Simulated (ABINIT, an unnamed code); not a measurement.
## Quasiparticle gap of AlAs (F-43m) in ABINIT

Wanted: ground state, empty states, screening and self-energy for AlAs (F-43m).

Program: ABINIT 10.8.3. Level of theory: PBE and many-body steps on it, plane waves. Results are calculated unless marked as measured.

**What was measured.**

- Gap 3.018 eV: lowest direct gap at Gamma; earlier measurement quoted from literature, technique not stated; 300 K; bulk crystal (pure AlAs, literature value used as model input) (quoted in “Simultaneous Measurement of Mid-Infrared Refractive Indices in Thin-Film Heterostructures: Methodology and Results for GaAs/AlGaAs”, 2023, arxiv:2301.08293).

Report form: the programs' logs are mostly left out.

### Step 1. The starting structure

The structure is cubic, space group F-43m (No. 216). Conventional cell: a = 5.661 Å, b = 5.661 Å, c = 5.661 Å, α = 90.00°, β = 90.00°, γ = 90.00°. Al has 4 As at 2.45 Å nearest. As has 4 Al at 2.45 Å nearest. Farther neighbours are not listed.

The cell and positions come from the Crystallography Open Database and are kept as given unless a step says otherwise.

### Step 2. Ground state

This step: ABINIT 10.8.3; DFT, PBE, plane waves, norm-conserving pseudopotentials.

The ground-state density comes first.

run.abi

```
acell 3*1.0 Angstrom
rprim 
  0.000000000000 2.830400000000 2.830400000000
  2.830400000000 0.000000000000 2.830400000000
  2.830400000000 2.830400000000 -0.000000000000
ntypat 2
znucl 13 33
natom 2
typat 1 2
xred 
  0.000000000000 0.000000000000 0.000000000000
  0.250000000000 0.250000000000 0.250000000000
pp_dirpath "pseudos"
pseudos "Al.upf, As.upf"
ecut 44
ngkpt 6 6 6
nshiftk 1
shiftk 0 0 0
kptopt 1
chksymbreak 0
nband 18
occopt 1
tolvrs 1e-10
nstep 60
prtwf 0
optforces 0
optstress 0
indata_prefix "in"
outdata_prefix "out"
tmpdata_prefix "tmp"
```

Launch:

```bash
$ OMP_NUM_THREADS=1 mpirun -n 4 abinit run.abi > log
```

Wall time 14 s (4 MPI ranks of Arm Neoverse V1, shared host); peak memory 0.34 GiB.

This step gave:

| Quantity | Value |
| --- | --- |
| total energy | -8370.2986 eV |
| gap | 1.436 eV |
| k of the valence top | 0, 0, 0 |
| k of the conduction bottom | 0.5, 0.5, 0 |
| least direct gap | 2.044 eV |

The gap is indirect, with the least direct gap 0.61 eV higher.

### Step 3. Bands along the symmetry lines

Levels along a band path, at the cheap level, show where the edges lie and whether the meshes to come will hold them.

run.abi

```
acell 3*1.0 Angstrom
rprim 
  0.000000000000 2.830400000000 2.830400000000
  2.830400000000 0.000000000000 2.830400000000
  2.830400000000 2.830400000000 -0.000000000000
ntypat 2
znucl 13 33
natom 2
typat 1 2
xred 
  0.000000000000 0.000000000000 0.000000000000
  0.250000000000 0.250000000000 0.250000000000
pp_dirpath "pseudos"
pseudos "Al.upf, As.upf"
ecut 44
iscf -2
irdden 1
kptopt 0
nkpt 50
kpt 
  0.00000000 0.00000000 0.00000000
  -0.06250000 -0.06250000 0.00000000
  -0.12500000 -0.12500000 0.00000000
  -0.18750000 -0.18750000 0.00000000
  -0.25000000 -0.25000000 0.00000000
  -0.31250000 -0.31250000 0.00000000
  -0.37500000 -0.37500000 0.00000000
  -0.43750000 -0.43750000 0.00000000
  -0.50000000 -0.50000000 0.00000000
  -0.48437500 -0.48437500 0.03125000
  -0.46875000 -0.46875000 0.06250000
  -0.45312500 -0.45312500 0.09375000
  -0.43750000 -0.43750000 0.12500000
  -0.42187500 -0.42187500 0.15625000
  -0.40625000 -0.40625000 0.18750000
  -0.39062500 -0.39062500 0.21875000
  -0.37500000 -0.37500000 0.25000000
  -0.37500000 0.00000000 0.37500000
  -0.32812500 0.00000000 0.32812500
  -0.28125000 0.00000000 0.28125000
  -0.23437500 0.00000000 0.23437500
  -0.18750000 0.00000000 0.18750000
  -0.14062500 0.00000000 0.14062500
  -0.09375000 0.00000000 0.09375000
  -0.04687500 0.00000000 0.04687500
  0.00000000 0.00000000 0.00000000
  0.00000000 0.00000000 0.06250000
  0.00000000 0.00000000 0.12500000
  0.00000000 0.00000000 0.18750000
  0.00000000 0.00000000 0.25000000
  0.00000000 0.00000000 0.31250000
  0.00000000 0.00000000 0.37500000
  0.00000000 0.00000000 0.43750000
  -0.00000000 -0.00000000 0.50000000
  -0.06250000 -0.03125000 0.46875000
  -0.12500000 -0.06250000 0.43750000
  -0.18750000 -0.09375000 0.40625000
  -0.25000000 -0.12500000 0.37500000
  -0.31250000 -0.15625000 0.34375000
  -0.37500000 -0.18750000 0.31250000
  -0.43750000 -0.21875000 0.28125000
  -0.50000000 -0.25000000 0.25000000
  -0.50000000 -0.28125000 0.21875000
  -0.50000000 -0.31250000 0.18750000
  -0.50000000 -0.34375000 0.15625000
  -0.50000000 -0.37500000 0.12500000
  -0.50000000 -0.40625000 0.09375000
  -0.50000000 -0.43750000 0.06250000
  -0.50000000 -0.46875000 0.03125000
  -0.50000000 -0.50000000 0.00000000
istwfk *1
nband 20
nbdbuf 2
tolwfr 1e-08
nstep 40
prtwf 0
prtvol 0
indata_prefix "in"
outdata_prefix "out"
tmpdata_prefix "tmp"
```

Wall time 21 s (4 MPI ranks); peak memory 0.33 GiB; 85 s of CPU time.

Numbers from this step:

```yaml
gap: 1.436 eV
k_of_the_valence_top: 0, 0, 0
k_of_the_conduction_bottom: -0.5, -0.5, 0
least_direct_gap: 2.044 eV
```

The gap is 1.436 eV, as in the run before at this level.

The electronic bands at the labelled points (eV, zero at the top of the highest filled band):

| point | band 10 | band 11 | band 12 | band 13 | band 14 | band 15 | band 16 | band 17 |
| --- | --- | --- | --- | --- | --- | --- | --- | --- |
| Γ | -11.87 | 0.00 | 0.00 | 0.00 | 2.04 | 4.29 | 4.29 | 4.29 |
| halfway | -11.10 | -3.21 | -1.34 | -1.34 | 2.59 | 3.78 | 6.84 | 6.84 |
| X | -9.91 | -5.43 | -2.17 | -2.17 | 1.44 | 2.30 | 10.32 | 10.32 |
| halfway | -9.90 | -5.35 | -2.71 | -2.08 | 1.80 | 3.03 | 9.53 | 9.58 |
| U | -9.94 | -5.17 | -3.41 | -1.80 | 2.24 | 4.98 | 8.18 | 8.33 |
| jump to K | -9.94 | -5.17 | -3.41 | -1.80 | 2.24 | 4.98 | 8.18 | 8.33 |
| halfway | -11.03 | -3.68 | -2.00 | -0.46 | 3.71 | 4.97 | 5.18 | 5.93 |
| Γ | -11.87 | 0.00 | 0.00 | 0.00 | 2.04 | 4.29 | 4.29 | 4.29 |
| halfway | -11.30 | -3.39 | -0.48 | -0.48 | 2.61 | 4.92 | 4.92 | 6.45 |
| L | -10.46 | -5.57 | -0.83 | -0.83 | 2.14 | 4.69 | 4.69 | 7.76 |
| halfway | -10.20 | -5.26 | -2.69 | -1.54 | 3.67 | 4.25 | 6.69 | 7.66 |
| W | -9.88 | -5.08 | -3.18 | -2.82 | 4.33 | 5.65 | 5.71 | 6.07 |
| halfway | -9.89 | -5.28 | -2.69 | -2.54 | 2.50 | 3.41 | 8.13 | 8.86 |
| X | -9.91 | -5.43 | -2.17 | -2.17 | 1.44 | 2.30 | 10.32 | 10.32 |

### Step 4. Empty states on the mesh, 6×6×6 mesh, 428 bands

The sums over transitions need many empty states on a uniform mesh; this step solves for them.

run.abi

```
acell 3*1.0 Angstrom
rprim 
  0.000000000000 2.830400000000 2.830400000000
  2.830400000000 0.000000000000 2.830400000000
  2.830400000000 2.830400000000 -0.000000000000
ntypat 2
znucl 13 33
natom 2
typat 1 2
xred 
  0.000000000000 0.000000000000 0.000000000000
  0.250000000000 0.250000000000 0.250000000000
pp_dirpath "pseudos"
pseudos "Al.upf, As.upf"
ecut 44
ngkpt 6 6 6
nshiftk 1
shiftk 0 0 0
kptopt 1
chksymbreak 0
irdden 1
istwfk *1
nband 428
prtvol 0
optdriver 6
gwr_task "HDIAGO"
paral_kgb 0
occopt 1
indata_prefix "in"
outdata_prefix "out"
tmpdata_prefix "tmp"
```

Elapsed: 3.8 min, on 4 MPI ranks; peak memory 4.3 GiB; 15 min of CPU time.

This step gave:

| Property | Result |
| --- | --- |
| gap | 1.436 eV |
| k of the valence top | 0, 0, 0 |
| k of the conduction bottom | 0.5, 0.5, 0 |
| least direct gap | 2.044 eV |
| k points computed | 16 |
| lowest point of the top converged band, above the valence top | 236.9982 eV |

On this mesh the gap is 1.436 eV.

### Step 5. Screening, 6×6×6 mesh, 179 bands, screening to 212.2 eV

The RPA dielectric matrix is built and inverted for each q.

This step: RPA screening on PBE, plane waves, norm-conserving pseudopotentials.

run.abi, as its differences from that of step 4:

```diff
@@ -20,10 +20,11 @@
 chksymbreak 0
-irdden 1
 istwfk *1
-nband 428
-prtvol 0
-optdriver 6
-gwr_task "HDIAGO"
-paral_kgb 0
 occopt 1
+irdwfk 1
+optdriver 3
+nband 179
+ecuteps 7.8
+inclvkb 2
+awtr 1
+symchi 1
 indata_prefix "in"
```

It took 8.5 min on 4 MPI ranks; peak memory 2.5 GiB; 34 min of CPU time.

This step gave:

```
ε∞ with local fields, on this mesh, along the program's q direction : 10.14
the same without local fields                                       : 11.51
plasma frequency                                                    : 28.12 eV
plane waves in the screening matrix                                 : 331
```

Local fields lower ε∞ by 12 %.

### Step 6. Self-energy, 6×6×6 mesh, 179 bands, screening to 212.2 eV

The self-energy is evaluated for the states that the input lists, and the levels follow from it, in one-shot runs by the linearised quasiparticle equation.

This step: G0W0 on PBE, plane waves, norm-conserving pseudopotentials.

run.abi, as its differences from that of step 5:

```diff
@@ -23,8 +23,17 @@
 irdwfk 1
-optdriver 3
+optdriver 4
 nband 179
+gwcalctyp 0
+ecutsigx 44
+symsigma 1
+nkptgw 2
+kptgw 
+  0.0000000000 0.0000000000 0.0000000000
+  0.5000000000 0.5000000000 0.0000000000
+bdgw 
+  11 17
+  12 15
 ecuteps 7.8
-inclvkb 2
-awtr 1
-symchi 1
+irdscr 1
+ppmodel 1
 indata_prefix "in"
```

The job ended after 59 s (4 MPI ranks; peak memory 2.5 GiB; 3.9 min of CPU time).

This step gave:

```
G0W0 gap on the points computed              : 2 eV
starting gap on the mesh                     : 1.436 eV
k of the valence top                         : 0, 0, 0
k of the conduction bottom                   : 0.5, 0.5, 0
Z at the valence top                         : 0.784
Z at the conduction bottom                   : 0.802
least direct G0W0 gap on the computed points : 2.802 eV
```

The gap on the mesh goes from 1.44 eV to 2.00 eV, a correction of +0.56 eV.

Limits: finite bands, cutoff and mesh; no spin-orbit coupling. v1 is the top filled band, c1 the lowest empty one. The levels before and after the correction (eV, zero at the valence-band top of each column):

|  | conduction bottom | valence top |
| --- | --- | --- |
| Kohn-Sham | 1.44 | 0.00 |
| G0W0 | 2.00 | 0.00 |

|  | level | energy (eV) |
| --- | --- | --- |
| Kohn-Sham | Γ v3-v1 | 0.000 |
| Kohn-Sham | Γ c1 | 2.044 |
| Kohn-Sham | Γ c2-c4 | 4.293 |
| Kohn-Sham | (0.5 0.5 0) v2-v1 | -2.173 |
| Kohn-Sham | (0.5 0.5 0) c1 | 1.436 |
| Kohn-Sham | (0.5 0.5 0) c2 | 2.301 |
| G0W0 | Γ v3-v1 | 0.000 |
| G0W0 | Γ c1 | 2.802 |
| G0W0 | Γ c2-c4 | 5.001 |
| G0W0 | (0.5 0.5 0) v2-v1 | -2.355 |
| G0W0 | (0.5 0.5 0) c1 | 2.000 |
| G0W0 | (0.5 0.5 0) c2 | 2.980 |

### Step 7. Where the time went

Times are wall times on 4 MPI ranks of Arm Neoverse V1, shared host. The host was busy with other work, so they are no guide to cost.

| step | time | share | memory (GiB) |
| --- | --- | --- | --- |
| ground state | 14 s | 2 % | 0.34 |
| bands along the symmetry lines | 21 s | 3 % | 0.33 |
| empty states on the mesh | 3.8 min | 27 % | 4.3 |
| screening | 8.5 min | 61 % | 2.5 |
| self-energy | 59 s | 7 % | 2.5 |

### Step 8. Outcome

```yaml
pbe_gap: 1.44 eV, indirect
g0w0_gap_on_the_mesh: 2.00 eV
gw_settings: 6×6×6 mesh, 179 bands, screening to 212.2 eV, Godby-Needs plasmon pole
known_limits: not at the basis limit; no spin-orbit coupling
```

What this shows: G0W0 moves the gap on the mesh from 1.44 eV to 2.00 eV (+0.56 eV), with Z of 0.78 and 0.80 at the edges. Local fields lower the RPA ε∞ on this mesh from 11.51 to 10.14. Only 2 of the mesh's irreducible points were corrected, so a valley elsewhere could overtake. The dearest step here is «screening». Against experiment, by G0W0@PBE: the direct gap of 2.80 eV lies −0.22 eV from the measured 3.018 eV (direct, 300 K, quoted 2023). An exciton line or allowed optical edge lies below the quasiparticle gap by the binding energy; a forbidden edge can push the onset above it. The calculation has static nuclei and no excitons; a measured gap holds zero-point and thermal motion, which mostly lowers it. Bands and cutoff are finite, so the gap is not at the basis limit. The miss can reach some tenths of an eV and take either sign; the mesh is an error of its own. In the G0W0 run levels were corrected at 2 k points alone, so a gap called «on the mesh» is the least over those, and an edge elsewhere would be missed. The many-body steps are scalar-relativistic: spin-orbit coupling is not in them.

[Paths, hosts, dates, memory and timing lines, banners, echoed tables and standing remarks are left out of the program output.]

[Logs are printed without paths, hosts, clocks, repeated set-up lines and the standing remarks that a program may print on its own settings, such as how far it seeks lower states.]

[Runs of the session that timed out or met a known fault of the program may be left out.]

[Hosts, paths, dates, database ids (printed as entryN), source tags and the programs' standing remarks are cut or masked in the printed files.]

[G0W0 gaps are taken among the corrected bands and points alone; a level outside them can change the order at an edge.]

[Where the unnamed code stands beside ABINIT at settings called matched, ABINIT's density can come from a denser mesh and the files from another edition; pairs whose starting gaps differed by over 0.03 eV were left out, so agreement reads better than it is.]
